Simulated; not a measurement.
**Collinear magnetic orders of EuAgSeF**

A self-consistent run ends on one state, which hangs on the start. Several orders of EuAgSeF are therefore started and their energies compared.

Main program and level: unnamed code; PBEsol with U = 6 eV on Eu f; plane-wave spin-polarised DFT, collinear, default PAW files, self-consistent single point.

### Step 1. The structure

Symmetry: P4/nmm, No. 129, tetragonal system. The conventional cell has a = 4.154 Å, b = 4.154 Å, c = 9.218 Å, α = 90.00°, β = 90.00°, γ = 90.00°. Nearest to Eu lie 4 F at 2.51 Å and 4 Se at 3.25 Å. Ag has 4 Se at 2.76 Å and 4 Ag at 2.94 Å nearest. Nearest to Se lie 4 Ag at 2.76 Å and 4 Eu at 3.25 Å. F has 4 Eu at 2.51 Å nearest. Farther neighbours and most contacts between anions are not listed.

### Step 2. Start 1: ferro ++

A self-consistent run from these starting moments shows which magnetic state they lead to.

All moments start parallel, the simplest order.

Input file input.yaml:

```yaml
crystal:
  lattice:
    - [4.15427, 0.0, 0.0]
    - [0.0, 4.15427, 0.0]
    - [0.0, 0.0, 9.2183]
  atoms:
    - { symbol: Eu, position: [0.5, 0.0, 0.34758], spin: 7.0 }
    - { symbol: Eu, position: [0.0, 0.5, 0.65242], spin: 7.0 }
    - { symbol: Ag, position: [0.0, 0.0, 0.0] }
    - { symbol: Ag, position: [0.5, 0.5, 0.0] }
    - { symbol: Se, position: [0.0, 0.5, 0.1968] }
    - { symbol: Se, position: [0.5, 0.0, 0.8032] }
    - { symbol: F, position: [0.0, 0.0, 0.5] }
    - { symbol: F, position: [0.5, 0.5, 0.5] }
magnetization:
  spin_polarized: true
kpoints:
  mp_grid: { grid: [6, 6, 4] }
hamiltonian:
  xc: pbesol
  hubbard:
    sites: [{ species: Eu, l: f, u_eff: 6.0 }]
    projectors: ortho-atomic
scf:
  occupations: { method: fermi_dirac, width: 0.02 }
  lower_state_search: "off"
checkpoint:
  write: ground.run
  compress: false
  write_wavefunctions: false
  write_every: 100000
```

Command:

```console
> dft run input.yaml --threads 4 --pin off --max-ram 8192MiB --backend cpu --events-out ev --progress --plain --runs-dir out
```

Numbers of over 12 decimals in the logs are rounded to 6 here.

Output:

```text
Engine: dft, aarch64-unknown-linux-gnu
Pseudopotentials: kind: paw
Pseudopotential: Eu, paw, valence charge 17, recommended cutoff 420 eV (normal), Eu.paw
Pseudopotential: Ag, paw, valence charge 19, recommended cutoff 420 eV (normal), Ag.paw
Pseudopotential: Se, paw, valence charge 16, recommended cutoff 420 eV (normal), Se.paw
Pseudopotential: F, paw, valence charge 7, recommended cutoff 420 eV (normal), F.paw
Functional definition: PBEsol
  exchange = pbesol_x
  correlation = pbesol_c
Crystal: 8 atoms, lattice volume = 159.089 Å³
Basis set: ecut = 420 eV, 3071 PW (Γ)
Bands: 80, of which v1, the nominal top of the filled ones, is band 59 counted from 1 (58 counted from 0)
Symmetry: 16 space group operations
Space group: P4/nmm (ITA 129), of the structure as read, at distance tolerance 5.4e-5 Å
Magnetic group: BNS 129.411 (UNI 1071), of the structure as read, at distance tolerance 5.4e-5 Å
k-points: 30 of 144
Non-local potential: Eu, projectors of the file, l = 0: 3, l = 1: 2, l = 2: 2, l = 3: 3
Non-local potential: Ag, projectors of the file, l = 0: 3, l = 1: 2, l = 2: 2, l = 3: 1
Non-local potential: Se, projectors of the file, l = 0: 2, l = 1: 2, l = 2: 3, l = 3: 1
Non-local potential: F, projectors of the file, l = 0: 2, l = 1: 2, l = 2: 1
PAW form: soft (Blöchl's): semilocal exchange-correlation on the pseudo side does not see the compensation charge
PAW frozen core: Eu, regenerated for the run's functional, and the local potential with it (the file was generated under x = pbe(κ = 0.804, μ = 0.219515), c = pbe(β = 0.066725))
PAW frozen core: Ag, regenerated for the run's functional, and the local potential with it (the file was generated under x = pbe(κ = 0.804, μ = 0.219515), c = pbe(β = 0.066725))
PAW frozen core: Se, regenerated for the run's functional, and the local potential with it (the file was generated under x = pbe(κ = 0.804, μ = 0.219515), c = pbe(β = 0.066725))
PAW frozen core: F, regenerated for the run's functional, and the local potential with it (the file was generated under x = pbe(κ = 0.804, μ = 0.219515), c = pbe(β = 0.066725))
PAW one-centre angular grid: Eu, 590 points (default); XC on 64 Gauss nodes
PAW one-centre angular grid: Ag, 590 points (default); XC on 64 Gauss nodes
PAW one-centre angular grid: Se, 590 points (default); XC on 64 Gauss nodes
PAW one-centre angular grid: F, 110 points (default); XC on 64 Gauss nodes
Initial density: superposition of atomic densities (chi_scale 0.1, normalization cell, long waves kept whole (reshape's long-wave potential 6.12 eV rms))
Starting moments: Σ|m| = 14 μB on 2 of 8 sites
Initial wavefunctions: pseudopotential atomic-orbital guess
Functional: x = pbesol(κ = 0.804, μ = 0.123457), c = pbesol(β = 0.046)
SCF iter   1: F=—  HF=-44960.002869 eV  |F-HF|=—  |Δ(HF+E_count)|=         —  Δρ=3.33e-1 (↑3.33e-1 ↓3.14e-1)  dr2=1.87e3  dr2_m=5.19e1  M=14.084 μB ∫|m|=14.180 μB  β_m=1.00  ethr=3.10e-3  ⟨swp⟩=10.8  Hψ=24836  notcnv=0  defer=38
preconditioner: auto → Kerker (q_TF=auto, 2.596 Å⁻¹)  [metal: Δε(μ)=0.016 eV  Ē_g=15.484 eV  σ=0.020 eV  W_gap=0.20  n_scr=54 (ndim 8)  ℏωp=26.0 eV  f_vac=0.000  D(μ)=4.95/eV (n_scr^D=38)]
spin=Collinear: Kerker preconditioning applied to the charge; magnetization (m = ρ↑ − ρ↓) channel mixes plain (no charge-response kernel on spin).
SCF iter   2: F=—  HF=-44860.078822 eV  |F-HF|=—  |Δ(HF+E_count)|=    9.99e1  Δρ=4.03e-1 (↑4.03e-1 ↓1.04e-1)  dr2=8.03e2  dr2_m=5.15e1  M=5.682 μB ∫|m|=6.248 μB  β_m=0.30  ethr=3.10e-3  ⟨swp⟩=4.7  Hψ=14623  notcnv=0  defer=648
SCF iter   3: F=—  HF=-44867.342928 eV  |F-HF|=—  |Δ(HF+E_count)|=    7.26e0  Δρ=2.12e-1 (↑2.12e-1 ↓1.99e-1)  dr2=3.24e2  dr2_m=9.93e-1  M=10.618 μB ∫|m|=10.697 μB  β_m=0.30  ethr=3.10e-3  ⟨swp⟩=7.8  Hψ=15179  notcnv=0  defer=429
SCF iter   4: F=—  HF=-44846.275101 eV  |F-HF|=—  |Δ(HF+E_count)|=    2.11e1  Δρ=1.70e-1 (↑1.70e-1 ↓8.19e-2)  dr2=6.46e1  dr2_m=1.83e1  M=14.000 μB ∫|m|=14.071 μB  β_m=1.00  ethr=3.10e-3  ⟨swp⟩=5.8  Hψ=10957  notcnv=0  defer=653
SCF iter   5: F=—  HF=-44878.453788 eV  |F-HF|=—  |Δ(HF+E_count)|=    3.22e1  Δρ=6.22e-1 (↑6.22e-1 ↓9.78e-2)  dr2=1.10e3  dr2_m=1.31e2  M=2.778 μB ∫|m|=3.501 μB  β_m=0.30  ethr=3.10e-3  ⟨swp⟩=8.1  Hψ=15836  notcnv=0  defer=556
SCF iter   6: F=—  HF=-44826.628039 eV  |F-HF|=—  |Δ(HF+E_count)|=    5.18e1  Δρ=7.65e-2 (↑6.11e-2 ↓7.65e-2)  dr2=3.29e1  dr2_m=4.14e0  M=12.617 μB ∫|m|=12.884 μB  β_m=1.00  ethr=3.10e-3  ⟨swp⟩=7.6  Hψ=13456  notcnv=0  defer=549
SCF iter   7: F=—  HF=-44824.907482 eV  |F-HF|=—  |Δ(HF+E_count)|=    1.72e0  Δρ=8.32e-2 (↑8.32e-2 ↓2.40e-2)  dr2=1.17e1  dr2_m=3.13e0  M=14.000 μB ∫|m|=14.267 μB  β_m=1.00  ethr=3.10e-3  ⟨swp⟩=9.2  Hψ=13952  notcnv=0  defer=584
SCF iter   8: F=—  HF=-44826.982877 eV  |F-HF|=—  |Δ(HF+E_count)|=    2.08e0  Δρ=3.53e-2 (↑3.53e-2 ↓1.82e-2)  dr2=5.46e0  dr2_m=2.96e-1  M=14.000 μB ∫|m|=14.284 μB  β_m=1.00  ethr=3.10e-3  ⟨swp⟩=9.2  Hψ=15219  notcnv=0  defer=586
SCF iter   9: F=—  HF=-44830.347665 eV  |F-HF|=—  |Δ(HF+E_count)|=    3.36e0  Δρ=2.49e-2 (↑2.49e-2 ↓8.48e-3)  dr2=2.64e0  dr2_m=1.55e-1  M=14.000 μB ∫|m|=14.228 μB  β_m=0.30  ethr=3.10e-3  ⟨swp⟩=7.6  Hψ=12809  notcnv=0  defer=583
Mixer restart at iter 9: flushing history
spin-set hold released at iteration 9 (site moments contracting): the magnetisation degrees of freedom join the quasi-Newton model from the next iteration; the mixer history was flushed
[...]
SCF iter  18: F=—  HF=-44832.400554 eV  |F-HF|=—  |Δ(HF+E_count)|=   1.05e-5  Δρ=8.64e-5 (↑8.64e-5 ↓8.22e-5)  dr2=4.11e-5  dr2_m=5.22e-8  M=14.000 μB ∫|m|=14.198 μB  β_m=0.81  ethr=1.86e-7  ⟨swp⟩=2.5  Hψ=7253  notcnv=0  defer=582
SCF iter  19: F=—  HF=-44832.400541 eV  |F-HF|=—  |Δ(HF+E_count)|=   1.30e-5  Δρ=2.89e-5 (↑2.89e-5 ↓2.15e-5)  dr2=3.57e-6  dr2_m=2.73e-7  M=14.000 μB ∫|m|=14.198 μB  β_m=0.90  ethr=3.49e-8  ⟨swp⟩=2.1  Hψ=7881  notcnv=0  defer=582
SCF iter  20: F=—  HF=-44832.400543 eV  |F-HF|=—  |Δ(HF+E_count)|=   1.37e-6  Δρ=1.38e-5 (↑1.38e-5 ↓1.09e-5)  dr2=8.54e-7  dr2_m=3.94e-8  M=14.000 μB ∫|m|=14.198 μB  β_m=0.95  ethr=3.02e-9  ⟨swp⟩=2.0  Hψ=7291  notcnv=0  defer=582
SCF iter  21: F=—  HF=-44832.400543 eV  |F-HF|=—  |Δ(HF+E_count)|=   2.05e-7  Δρ=5.41e-6 (↑5.41e-6 ↓4.73e-6)  dr2=2.56e-7  dr2_m=2.49e-9  M=14.000 μB ∫|m|=14.198 μB  β_m=0.98  ethr=7.23e-10  ⟨swp⟩=2.1  Hψ=6709  notcnv=0  defer=582
iter 22 met the thresholds in force, and the SCF goes on: an eigenvalue changes by 0.89 meV, over its tolerance of 0.50 meV (output.eigenvalues, Limitations)
SCF iter  22: F=-44832.400543 eV  HF=-44832.400543 eV  |F-HF|=4.18e-8  |Δ(HF+E_count)|=   3.57e-8  Δρ=2.82e-6 (↑2.82e-6 ↓2.47e-6)  dr2=7.19e-8  dr2_m=3.55e-10  M=14.000 μB ∫|m|=14.198 μB  β_m=0.98  ethr=8.47e-11  ⟨swp⟩=14.4  Hψ=27433  notcnv=0
iter 23 met the thresholds in force, and the SCF goes on: an eigenvalue changes by 0.53 meV, over its tolerance of 0.50 meV (output.eigenvalues, Limitations)
SCF iter  23: F=-44832.400543 eV  HF=-44832.400543 eV  |F-HF|=1.18e-8  |Δ(HF+E_count)|=  6.77e-10  Δρ=7.51e-7 (↑7.51e-7 ↓6.96e-7)  dr2=5.36e-9  dr2_m=9.91e-12  M=14.000 μB ∫|m|=14.198 μB  β_m=1.00  ethr=6.10e-11  ⟨swp⟩=1.5  Hψ=12527  notcnv=0
Mixer restart at iter 23: flushing history
SCF iter  24: F=-44832.400543 eV  HF=-44832.400543 eV  |F-HF|=3.34e-8  |Δ(HF+E_count)|=   5.62e-9  Δρ=1.19e-6 (↑1.19e-6 ↓1.04e-6)  dr2=2.61e-8  dr2_m=8.23e-11  M=14.000 μB ∫|m|=14.198 μB  ethr=4.55e-12  ⟨swp⟩=2.0  Hψ=14052  notcnv=0
SCF 1 converged in 24 iterations: F = -44832.400543 eV  dr2 = 2.61e-8
  greatest PAW one-centre occupation: 1.001 electrons in one spin orbital (limit 2), on the Ag atom at site 3 (counted from 0), in its partial waves of l = 0
SCF converged after 24 iterations
an eigenvalue changed by more than its tolerance at an iteration that met the thresholds in force, so the SCF went on 2 times, its first undamped step at iteration 23: the last check found none over its tolerance
Magnetization: 14.0000 μB (66.0000 up, 52.0000 down)
Absolute magnetization: 14.1954 μB (∫|ρ↑−ρ↓|, with the PAW one-centre terms)
Spin contamination: 0.0139 ħ² per cell (⟨S²⟩ above its minimum at these occupations)
Per-site moments (μB) at R_I (Å): [(6.760977, 1.034435), (6.760977, 1.034435), (-0.00339682, 1.137608), (-0.00339682, 1.137608), (-0.022182, 1.137608), (-0.022182, 1.137608), (-0.00970207, 1.034435), (-0.00970207, 1.034435)]
Free energy (F): -44832.400543 eV
Harris-Foulkes:  -44832.400543 eV  (|F-HF|=3.34e-8)
Internal energy: -44832.400543 eV  (E = F + TS)
E sigma→0 (E₀):  -44832.400543 eV
Fermi energy:    11.580373 eV
--- Per-component energies (eV) ---
  E_band       = -1316.705768
  E_kinetic    = 2402.365770
  E_local      = -15312.456077  (includes V_loc(G=0)·N_el)
  E_nonlocal   = 105.852957
  E_hartree    = 6892.077152
  E_xc         = -1080.004315
  E_vxc        = -1268.563943  (∫ρ·V_xc dr)
  E_hubbard    = 0.268032  (on-site DFT+U / exact-exchange correction)
  E_vhub       = -41.376893  (the Hubbard potential's part of the band-sum identity)
  E_paw        = -24381.798406  (= ΣΔE_a)
  E_vpaw       = -986.699684  (= ΣTr[D̂ρ^β])
  E_aug_tail   = 0.003495  (compensation charges beyond the density's cutoff)
  E_ewald      = -13462.630077
  E_core_change = 3.920926  (= ΣΔE_core)
  E_smearing   = -0.000000  (= −TS)
  E_closure    = 0.000000  (closes the sum)
  Σ components = -44832.400543   (vs F -44832.400543, Δ=0.00e0)
Occupation matrices written to <dir>
```

It took 46 s on 4 threads of Arm Neoverse V1, shared host; peak memory 1 GiB; 2.8 min of CPU time.

Site moment by atom:

| atom | site moment (μB) |
| --- | --- |
| Eu1 | 6.76 |
| Eu2 | 6.76 |
| Ag3 | 0.00 |
| Ag4 | 0.00 |
| Se5 | -0.02 |
| Se6 | -0.02 |
| F7 | -0.01 |
| F8 | -0.01 |

The run ends ferromagnetic, with moments up to 6.76 μB.

### Step 3. Run 2 (antiferro +−)

Opposed moments come next; the k mesh has the same density, so that energies compare.

input.yaml: that of step 2 with these lines changed.

```diff
@@ -7,3 +7,3 @@
     - { symbol: Eu, position: [0.5, 0.0, 0.34758], spin: 7.0 }
-    - { symbol: Eu, position: [0.0, 0.5, 0.65242], spin: 7.0 }
+    - { symbol: Eu, position: [0.0, 0.5, 0.65242], spin: -7.0 }
     - { symbol: Ag, position: [0.0, 0.0, 0.0] }
```

Output:

```text
[...]
Crystal: 8 atoms, lattice volume = 159.089 Å³
Basis set: ecut = 420 eV, 3071 PW (Γ)
Bands: 80, of which v1, the nominal top of the filled ones, is band 59 counted from 1 (58 counted from 0)
Symmetry: 8 space group operations
[...]
k-points: 30 of 144 (time reversal used)
[...]
Starting moments: Σ|m| = 14 μB on 2 of 8 sites
Starting magnetic order: antiferromagnet; an inversion exchanges its spin sublattices: spin-degenerate at every k-point
[...]
SCF iter   1: F=—  HF=-44960.078510 eV  |F-HF|=—  |Δ(HF+E_count)|=         —  Δρ=3.24e-1 (↑3.24e-1 ↓3.24e-1)  dr2=1.87e3  dr2_m=5.20e1  M=-0.000 μB ∫|m|=14.149 μB  β_m=1.00  ethr=3.10e-3  ⟨swp⟩=9.2  Hψ=24022  notcnv=0  defer=260
[...]
SCF iter  24: F=-44832.400812 eV  HF=-44832.400812 eV  |F-HF|=1.77e-8  |Δ(HF+E_count)|=   3.36e-9  Δρ=1.76e-6 (↑1.63e-6 ↓1.76e-6)  dr2=2.31e-8  dr2_m=2.55e-10  M=-0.000 μB ∫|m|=14.164 μB  ethr=4.91e-11  ⟨swp⟩=1.2  Hψ=11149  notcnv=0
SCF 1 converged in 24 iterations: F = -44832.400812 eV  dr2 = 2.31e-8
[...]
SCF converged after 24 iterations
[...]
Magnetization: -0.0000 μB (59.0000 up, 59.0000 down)
Absolute magnetization: 14.1628 μB (∫|ρ↑−ρ↓|, with the PAW one-centre terms)
[...]
Per-site moments (μB) at R_I (Å): [(6.761074, 1.034435), (-6.761078, 1.034435), (2.8590370323124923e-7, 1.137608), (2.859037027392652e-7, 1.137608), (-0.020435, 1.137608), (0.020436, 1.137608), (4.0098289416530525e-7, 1.034435), (4.009828940738202e-7, 1.034435)]
Free energy (F): -44832.400812 eV
[...]
Internal energy: -44832.400812 eV  (E = F + TS)
E sigma→0 (E₀):  -44832.400812 eV
Fermi energy:    11.593131 eV
[...]
Occupation matrices written to <dir>
```

The job ended after 65 s (4 threads; peak memory 1 GiB; 4.2 min of CPU time).

Site moment by atom:

| atom | site moment (μB) |
| --- | --- |
| Eu1 | 6.76 |
| Eu2 | -6.76 |
| Ag3 | 0.00 |
| Ag4 | 0.00 |
| Se5 | -0.02 |
| Se6 | 0.02 |
| F7 | 0.00 |
| F8 | 0.00 |

The run ends antiferromagnetic, with moments up to 6.76 μB.

(Part 1 of 2 ends here.)

[Logs and program files are shortened in this print: banners, set-up blocks, solver, clock and traceback lines can be left out without a mark of their own.]

[Logs are printed without paths, hosts, clocks, repeated set-up lines and the standing remarks that a program may print on its own settings, such as how far it seeks lower states.]

[Hosts, paths, dates, database ids (printed as entryN), source tags and the programs' standing remarks are cut or masked in the printed files.]

[Where a cell is said to come from a database of computed structures, the database is the Materials Project.]
